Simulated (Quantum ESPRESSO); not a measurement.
# GaP (F-43m): converging a phonon run, part 4 of 7

Wanted: convergence of the phonon frequencies of GaP (F-43m).

Quantum ESPRESSO 7.5; DFT LDA, scalar-relativistic, plane waves, PseudoDojo norm-conserving pseudopotentials.

So far. Step 18 (Zone-centre response, cutoff 100 Ry): The highest optical mode without the LO-TO term lies at 365.2 cm⁻¹, +0.0 from the run before. Step 19 (The series together: ecutwfc): The loosest runs are far off; in its optical modes the run next to the reference lies 0.02 cm⁻¹ from it. The relaxed cell has a = 5.387 Å (conventional setting).

## Step 22: Ground state, k mesh 3×3×3

Input file scf.in:

```
&control
   calculation = 'scf'
   prefix = 'x'
   outdir = './tmp'
   pseudo_dir = './pseudo'
   tprnfor = .true.
   tstress = .true.
/
&system
   ibrav = 2
   celldm(1) = 10.18058646
   nat = 2
   ntyp = 2
   ecutwfc = 80.0
   occupations = 'fixed'
   nbnd = 11
/
&electrons
   conv_thr = 1.0d-12
   mixing_beta = 0.7
   electron_maxstep = 100
/
ATOMIC_SPECIES
 Ga     69.7230  Ga.upf
 P      30.9738  P.upf
ATOMIC_POSITIONS crystal
 Ga     0.000000000   0.000000000   0.000000000
 P      0.250000000   0.250000000   0.250000000
K_POINTS automatic
 3 3 3 0 0 0
```

Command:

```console
> OMP_NUM_THREADS=1 mpirun -n 8 pw.x -nk 4 -in scf.in > scf.out
```

What it wrote:

```text
[banners, grids, parts of the stress and lines that vanish by symmetry left out]
[banner, memory and clock lines left out]
Program PWSCF v.7.5

[...]
kinetic-energy cutoff     =      80.0000  Ry
     charge density cutoff     =     320.0000  Ry
     scf convergence threshold =      1.0E-12
[...]
Exchange-correlation= SLA  PW   NOGX NOGC
                           (   1   4   0   0   0   0   0)
[...]
24 Sym. Ops. (no inversion) found
[...]
number of k points=     4
[...]
End of self-consistent calculation
[...]
highest occupied, lowest unoccupied level (ev):     7.9527    9.4308
!    total energy              =    -166.65859688 Ry
[...]
convergence has been achieved in  11 iterations
[...]
atom    1 type  1   force =     0.00000000    0.00000000   -0.00000000
     atom    2 type  2   force =    -0.00000000   -0.00000000   -0.00000000
     Total force =     0.000000     Total SCF correction =     0.000000
[...]
total   stress  (Ry/bohr**3)                   (kbar)     P=       16.39
[...]
XML data file, charge density, pseudopotentials, collected wavefunctions
```

Elapsed: 2.5 s, on 8 MPI ranks of Intel Xeon at 2.70GHz, shared host; 17 s of CPU time.

## Step 23: Linear response at Γ, k mesh 3×3×3

It starts from a fresh copy of the ground state of step 22.

Input file ph.in:

```
phonons
&inputph
   prefix = 'x'
   outdir = './tmp'
   fildyn = 's.dyn'
   tr2_ph = 1.0d-18
   epsil = .true.
/
0.000000000000 0.000000000000 0.000000000000
```

Command:

```console
> OMP_NUM_THREADS=1 mpirun -n 8 ph.x -nk 4 -in ph.in > ph.out
```

What it wrote:

```text
[banners, grids, parts of the stress and lines that vanish by symmetry left out]
[banner, memory and clock lines left out]
Program PHONON v.7.5

[...]
Exchange-correlation= PW
                           (   1   4   0   0   0   0   0)
[...]
kinetic-energy cut-off    =      80.0000  Ry
     charge density cut-off    =     320.0000  Ry
     convergence threshold     =      1.0E-18
[...]
Exchange-correlation= PW
                           (   1   4   0   0   0   0   0)
[...]
q = (   0.0000000   0.0000000   0.0000000 )
     25 Sym.Ops. (with q -> -q+G )
     G cutoff =  840.1094  (  12802 G-vectors)     FFT grid: ( 45, 45, 45)
     number of k points=     4
[...]
Mode symmetry, T_d (-43m)  point group:
[...]
Dielectric constant
[...]
End of electric fields calculation
          Dielectric constant in cartesian axis
          (      30.932132835      -0.000000000       0.000000000 )
[...]
Ey  (       -0.00000        1.74804        0.00000 )
      Ez  (       -0.00000        0.00000        1.74804 )
           atom    2  P     Mean Z*:       -5.75838
      Ex  (       -5.75838        0.00000        0.00000 )
      Ey  (        0.00000       -5.75838       -0.00000 )
      Ez  (        0.00000        0.00000       -5.75838 )
          Effective charges Sum: Mean:       -4.01034
[...]
Effective charges (d Force / dE) in cartesian axis with asr applied:
           atom    1  Ga    Mean Z*:        3.75321
[...]
atom    2  P     Mean Z*:       -3.75321
[...]
q = (    0.000000000   0.000000000   0.000000000 )
[...]
freq (    1) =       0.044770 [THz] =       1.493362 [cm-1]
     freq (    2) =       0.044770 [THz] =       1.493362 [cm-1]
     freq (    3) =       0.044770 [THz] =       1.493362 [cm-1]
     freq (    4) =      11.145117 [THz] =     371.761075 [cm-1]
     freq (    5) =      11.145117 [THz] =     371.761075 [cm-1]
     freq (    6) =      11.145117 [THz] =     371.761075 [cm-1]
[...]
Mode symmetry, T_d (-43m)  point group:
     freq (   1-   3) =          1.5  [cm-1]   --> T_2  G_15 P_4   I+R
     freq (   4-   6) =        371.8  [cm-1]   --> T_2  G_15 P_4   I+R
```

The job ended after 33 s (8 MPI ranks; 4.3 min of CPU time).

## Step 24: Ground state, k mesh 4×4×4

Edit scf.in of step 22 so:

```diff
@@ -29,2 +29,2 @@
 K_POINTS automatic
- 3 3 3 0 0 0
+ 4 4 4 0 0 0
```

Command:

```console
> OMP_NUM_THREADS=1 mpirun -n 8 pw.x -nk 8 -in scf.in > scf.out
```

What it wrote:

```text
[banners, grids, parts of the stress and lines that vanish by symmetry left out]
[banner, memory and clock lines left out]
Program PWSCF v.7.5

[...]
kinetic-energy cutoff     =      80.0000  Ry
     charge density cutoff     =     320.0000  Ry
     scf convergence threshold =      1.0E-12
[...]
Exchange-correlation= SLA  PW   NOGX NOGC
                           (   1   4   0   0   0   0   0)
[...]
24 Sym. Ops. (no inversion) found
[...]
number of k points=     8
[...]
End of self-consistent calculation
[...]
highest occupied, lowest unoccupied level (ev):     7.8740    9.2729
!    total energy              =    -166.68728121 Ry
[...]
convergence has been achieved in  11 iterations
[...]
atom    1 type  1   force =    -0.00000000   -0.00000000    0.00000000
     atom    2 type  2   force =     0.00000000    0.00000000    0.00000000
     Total force =     0.000000     Total SCF correction =     0.000000
[...]
total   stress  (Ry/bohr**3)                   (kbar)     P=        4.31
[...]
XML data file, charge density, pseudopotentials, collected wavefunctions
```

Run time: 3.6 s. Hardware: 8 MPI ranks; 26 s of CPU time.

## Step 25: Zone-centre response, k mesh 4×4×4

It starts from a fresh copy of the ground state of step 24.

ph.in is that of step 23.

Command:

```console
> OMP_NUM_THREADS=1 mpirun -n 8 ph.x -nk 8 -in ph.in > ph.out
```

What it wrote:

```text
[banners, grids, parts of the stress and lines that vanish by symmetry left out]
[banner, memory and clock lines left out]
Program PHONON v.7.5

[...]
Exchange-correlation= PW
                           (   1   4   0   0   0   0   0)
[...]
kinetic-energy cut-off    =      80.0000  Ry
     charge density cut-off    =     320.0000  Ry
     convergence threshold     =      1.0E-18
[...]
Exchange-correlation= PW
                           (   1   4   0   0   0   0   0)
[...]
q = (   0.0000000   0.0000000   0.0000000 )
     25 Sym.Ops. (with q -> -q+G )
     G cutoff =  840.1094  (  25605 G-vectors)     FFT grid: ( 45, 45, 45)
     number of k points=     8
[...]
Mode symmetry, T_d (-43m)  point group:
[...]
Dielectric constant
[...]
End of electric fields calculation
          Dielectric constant in cartesian axis
          (      20.265471240      -0.000000000       0.000000000 )
[...]
Ey  (        0.00000        1.91938        0.00000 )
      Ez  (       -0.00000        0.00000        1.91938 )
           atom    2  P     Mean Z*:       -3.75270
      Ex  (       -3.75270        0.00000        0.00000 )
      Ey  (        0.00000       -3.75270        0.00000 )
      Ez  (        0.00000        0.00000       -3.75270 )
          Effective charges Sum: Mean:       -1.83332
[...]
Effective charges (d Force / dE) in cartesian axis with asr applied:
           atom    1  Ga    Mean Z*:        2.83604
[...]
atom    2  P     Mean Z*:       -2.83604
[...]
q = (    0.000000000   0.000000000   0.000000000 )
[...]
freq (    1) =       0.056575 [THz] =       1.887143 [cm-1]
     freq (    2) =       0.056575 [THz] =       1.887143 [cm-1]
     freq (    3) =       0.056575 [THz] =       1.887143 [cm-1]
     freq (    4) =      11.027539 [THz] =     367.839094 [cm-1]
     freq (    5) =      11.027539 [THz] =     367.839094 [cm-1]
     freq (    6) =      11.027539 [THz] =     367.839094 [cm-1]
[...]
Mode symmetry, T_d (-43m)  point group:
     freq (   1-   3) =          1.9  [cm-1]   --> T_2  G_15 P_4   I+R
     freq (   4-   6) =        367.8  [cm-1]   --> T_2  G_15 P_4   I+R
```

Run time: 55 s. Hardware: 8 MPI ranks; 7.2 min of CPU time.

## Step 26: Ground state, k mesh 6×6×6

Edit scf.in of step 24 so:

```diff
@@ -29,2 +29,2 @@
 K_POINTS automatic
- 4 4 4 0 0 0
+ 6 6 6 0 0 0
```

Command:

```console
> OMP_NUM_THREADS=1 mpirun -n 8 pw.x -nk 8 -in scf.in > scf.out
```

What it wrote:

```text
[banners, grids, parts of the stress and lines that vanish by symmetry left out]
[banner, memory and clock lines left out]
Program PWSCF v.7.5

[...]
kinetic-energy cutoff     =      80.0000  Ry
     charge density cutoff     =     320.0000  Ry
     scf convergence threshold =      1.0E-12
[...]
Exchange-correlation= SLA  PW   NOGX NOGC
                           (   1   4   0   0   0   0   0)
[...]
24 Sym. Ops. (no inversion) found
[...]
number of k points=    16
[...]
End of self-consistent calculation
[...]
highest occupied, lowest unoccupied level (ev):     7.8330    9.2650
!    total energy              =    -166.69752643 Ry
[...]
convergence has been achieved in  10 iterations
[...]
atom    1 type  1   force =    -0.00000000    0.00000000   -0.00000000
     atom    2 type  2   force =     0.00000000   -0.00000000    0.00000000
     Total force =     0.000000     Total SCF correction =     0.000000
[...]
total   stress  (Ry/bohr**3)                   (kbar)     P=        0.07
[...]
XML data file, charge density, pseudopotentials, collected wavefunctions
```

Run time: 5 s. Hardware: 8 MPI ranks.

## Step 27: Zone-centre response, k mesh 6×6×6

It starts from a fresh copy of the ground state of step 26.

ph.in is that of step 25.

Command:

```console
> OMP_NUM_THREADS=1 mpirun -n 8 ph.x -nk 8 -in ph.in > ph.out
```

What it wrote:

```text
[banners, grids, parts of the stress and lines that vanish by symmetry left out]
[banner, memory and clock lines left out]
Program PHONON v.7.5

[...]
Exchange-correlation= PW
                           (   1   4   0   0   0   0   0)
[...]
kinetic-energy cut-off    =      80.0000  Ry
     charge density cut-off    =     320.0000  Ry
     convergence threshold     =      1.0E-18
[...]
Exchange-correlation= PW
                           (   1   4   0   0   0   0   0)
[...]
q = (   0.0000000   0.0000000   0.0000000 )
     25 Sym.Ops. (with q -> -q+G )
     G cutoff =  840.1094  (  25605 G-vectors)     FFT grid: ( 45, 45, 45)
     number of k points=    16
[...]
Mode symmetry, T_d (-43m)  point group:
[...]
Dielectric constant
[...]
End of electric fields calculation
          Dielectric constant in cartesian axis
          (      13.441661060      -0.000000000       0.000000000 )
[...]
Ey  (        0.00000        2.02120       -0.00000 )
      Ez  (        0.00000       -0.00000        2.02120 )
           atom    2  P     Mean Z*:       -2.46489
      Ex  (       -2.46489       -0.00000       -0.00000 )
      Ey  (        0.00000       -2.46489        0.00000 )
      Ez  (       -0.00000        0.00000       -2.46489 )
          Effective charges Sum: Mean:       -0.44370
[...]
Effective charges (d Force / dE) in cartesian axis with asr applied:
           atom    1  Ga    Mean Z*:        2.24304
[...]
atom    2  P     Mean Z*:       -2.24304
[...]
q = (    0.000000000   0.000000000   0.000000000 )
[...]
freq (    1) =       0.058911 [THz] =       1.965054 [cm-1]
     freq (    2) =       0.058911 [THz] =       1.965054 [cm-1]
     freq (    3) =       0.058911 [THz] =       1.965054 [cm-1]
     freq (    4) =      10.961674 [THz] =     365.642101 [cm-1]
     freq (    5) =      10.961674 [THz] =     365.642101 [cm-1]
     freq (    6) =      10.961674 [THz] =     365.642101 [cm-1]
[...]
Mode symmetry, T_d (-43m)  point group:
     freq (   1-   3) =          2.0  [cm-1]   --> T_2  G_15 P_4   I+R
     freq (   4-   6) =        365.6  [cm-1]   --> T_2  G_15 P_4   I+R
```

Run time: 85 s. Hardware: 8 MPI ranks.

## Step 28: Self-consistent run for the response, k mesh 8×8×8

Edit scf.in of step 26 so:

```diff
@@ -29,2 +29,2 @@
 K_POINTS automatic
- 6 6 6 0 0 0
+ 8 8 8 0 0 0
```

Command:

```console
> OMP_NUM_THREADS=1 mpirun -n 8 pw.x -nk 8 -in scf.in > scf.out
```

What it wrote:

```text
[banners, grids, parts of the stress and lines that vanish by symmetry left out]
[banner, memory and clock lines left out]
Program PWSCF v.7.5

[...]
kinetic-energy cutoff     =      80.0000  Ry
     charge density cutoff     =     320.0000  Ry
     scf convergence threshold =      1.0E-12
[...]
Exchange-correlation= SLA  PW   NOGX NOGC
                           (   1   4   0   0   0   0   0)
[...]
24 Sym. Ops. (no inversion) found
[...]
number of k points=    29
[...]
End of self-consistent calculation
[...]
highest occupied, lowest unoccupied level (ev):     7.8261    9.2638
!    total energy              =    -166.69867245 Ry
[...]
convergence has been achieved in  11 iterations
[...]
atom    1 type  1   force =     0.00000000    0.00000000   -0.00000000
     atom    2 type  2   force =    -0.00000000   -0.00000000    0.00000000
     Total force =     0.000000     Total SCF correction =     0.000000
[...]
total   stress  (Ry/bohr**3)                   (kbar)     P=       -0.22
[...]
XML data file, charge density, pseudopotentials, collected wavefunctions
```

The job ended after 7.4 s (8 MPI ranks).

## Step 29: Zone-centre response, k mesh 8×8×8

It starts from a fresh copy of the ground state of step 28.

ph.in is that of step 27.

Command:

```console
> OMP_NUM_THREADS=1 mpirun -n 8 ph.x -nk 8 -in ph.in > ph.out
```

What it wrote:

```text
[banners, grids, parts of the stress and lines that vanish by symmetry left out]
[banner, memory and clock lines left out]
Program PHONON v.7.5

[...]
Exchange-correlation= PW
                           (   1   4   0   0   0   0   0)
[...]
kinetic-energy cut-off    =      80.0000  Ry
     charge density cut-off    =     320.0000  Ry
     convergence threshold     =      1.0E-18
[...]
Exchange-correlation= PW
                           (   1   4   0   0   0   0   0)
[...]
q = (   0.0000000   0.0000000   0.0000000 )
     25 Sym.Ops. (with q -> -q+G )
     G cutoff =  840.1094  (  25605 G-vectors)     FFT grid: ( 45, 45, 45)
     number of k points=    29
[...]
Mode symmetry, T_d (-43m)  point group:
[...]
Dielectric constant
[...]
End of electric fields calculation
          Dielectric constant in cartesian axis
          (      11.587062204      -0.000000000       0.000000000 )
[...]
Ey  (       -0.00000        2.04094       -0.00000 )
      Ez  (       -0.00000       -0.00000        2.04094 )
           atom    2  P     Mean Z*:       -2.16049
      Ex  (       -2.16049       -0.00000       -0.00000 )
      Ey  (       -0.00000       -2.16049       -0.00000 )
      Ez  (       -0.00000       -0.00000       -2.16049 )
          Effective charges Sum: Mean:       -0.11955
[...]
Effective charges (d Force / dE) in cartesian axis with asr applied:
           atom    1  Ga    Mean Z*:        2.10071
[...]
atom    2  P     Mean Z*:       -2.10071
[...]
q = (    0.000000000   0.000000000   0.000000000 )
[...]
freq (    1) =       0.098683 [THz] =       3.291707 [cm-1]
     freq (    2) =       0.098683 [THz] =       3.291707 [cm-1]
     freq (    3) =       0.098683 [THz] =       3.291707 [cm-1]
     freq (    4) =      10.950872 [THz] =     365.281784 [cm-1]
     freq (    5) =      10.950872 [THz] =     365.281784 [cm-1]
     freq (    6) =      10.950872 [THz] =     365.281784 [cm-1]
[...]
Mode symmetry, T_d (-43m)  point group:
     freq (   1-   3) =          3.3  [cm-1]   --> T_2  G_15 P_4   I+R
     freq (   4-   6) =        365.3  [cm-1]   --> T_2  G_15 P_4   I+R
```

The job ended after 2 min (8 MPI ranks; 16 min of CPU time).

## Step 30: Linear response at Γ, k mesh 12×12×12

It starts from a fresh copy of the ground state of step 4.

ph.in is that of step 29.

What it wrote:

```text
[banners, grids, parts of the stress and lines that vanish by symmetry left out]
[banner, memory and clock lines left out]
Program PHONON v.7.5

[...]
Exchange-correlation= PW
                           (   1   4   0   0   0   0   0)
[...]
kinetic-energy cut-off    =      80.0000  Ry
     charge density cut-off    =     320.0000  Ry
     convergence threshold     =      1.0E-18
[...]
Exchange-correlation= PW
                           (   1   4   0   0   0   0   0)
[...]
q = (   0.0000000   0.0000000   0.0000000 )
     25 Sym.Ops. (with q -> -q+G )
     G cutoff =  840.1094  (  25605 G-vectors)     FFT grid: ( 45, 45, 45)
     number of k points=    72
[...]
Mode symmetry, T_d (-43m)  point group:
[...]
Dielectric constant
[...]
End of electric fields calculation
          Dielectric constant in cartesian axis
          (      10.790166751      -0.000000000      -0.000000000 )
[...]
Ey  (        0.00000        2.04569        0.00000 )
      Ez  (        0.00000        0.00000        2.04569 )
           atom    2  P     Mean Z*:       -2.05630
      Ex  (       -2.05630        0.00000        0.00000 )
      Ey  (        0.00000       -2.05630        0.00000 )
      Ez  (        0.00000        0.00000       -2.05630 )
          Effective charges Sum: Mean:       -0.01061
[...]
Effective charges (d Force / dE) in cartesian axis with asr applied:
           atom    1  Ga    Mean Z*:        2.05099
[...]
atom    2  P     Mean Z*:       -2.05099
[...]
q = (    0.000000000   0.000000000   0.000000000 )
[...]
freq (    1) =      -0.068971 [THz] =      -2.300632 [cm-1]
     freq (    2) =      -0.068971 [THz] =      -2.300632 [cm-1]
     freq (    3) =      -0.068971 [THz] =      -2.300632 [cm-1]
     freq (    4) =      10.947369 [THz] =     365.164915 [cm-1]
     freq (    5) =      10.947369 [THz] =     365.164915 [cm-1]
     freq (    6) =      10.947369 [THz] =     365.164915 [cm-1]
[...]
Mode symmetry, T_d (-43m)  point group:
     freq (   1-   3) =         -2.3  [cm-1]   --> T_2  G_15 P_4   I+R
     freq (   4-   6) =        365.2  [cm-1]   --> T_2  G_15 P_4   I+R
```

It took 4.6 min on 8 MPI ranks; 37 min of CPU time.

The highest optical mode without the LO-TO term lies at 365.2 cm⁻¹, -0.1 from the run before.

## Step 31: Self-consistent run for the response, k mesh 16×16×16

Edit scf.in of step 28 so:

```diff
@@ -29,2 +29,2 @@
 K_POINTS automatic
- 8 8 8 0 0 0
+ 16 16 16 0 0 0
```

Command:

```console
> OMP_NUM_THREADS=1 mpirun -n 8 pw.x -nk 8 -in scf.in > scf.out
```

What it wrote:

```text
[banners, grids, parts of the stress and lines that vanish by symmetry left out]
[banner, memory and clock lines left out]
Program PWSCF v.7.5

[...]
kinetic-energy cutoff     =      80.0000  Ry
     charge density cutoff     =     320.0000  Ry
     scf convergence threshold =      1.0E-12
[...]
Exchange-correlation= SLA  PW   NOGX NOGC
                           (   1   4   0   0   0   0   0)
[...]
24 Sym. Ops. (no inversion) found
[...]
number of k points=   145
[...]
End of self-consistent calculation
[...]
highest occupied, lowest unoccupied level (ev):     7.8244    9.2157
!    total energy              =    -166.69888302 Ry
[...]
convergence has been achieved in  11 iterations
[...]
atom    1 type  1   force =     0.00000000    0.00000000    0.00000000
     atom    2 type  2   force =     0.00000000    0.00000000    0.00000000
     Total force =     0.000000     Total SCF correction =     0.000000
[...]
total   stress  (Ry/bohr**3)                   (kbar)     P=       -0.17
[...]
XML data file, charge density, pseudopotentials, collected wavefunctions
```

Run time: 26 s. Hardware: 8 MPI ranks; 3.4 min of CPU time.

[end of part 4 of 7]

[Host names and launcher messages were left out of these logs when they were recorded.]

[Logs are printed without paths, hosts, clocks, repeated set-up lines and the standing remarks that a program may print on its own settings, such as how far it seeks lower states.]

[Hosts, paths, dates, database ids (printed as entryN), source tags and the programs' standing remarks are cut or masked in the printed files.]
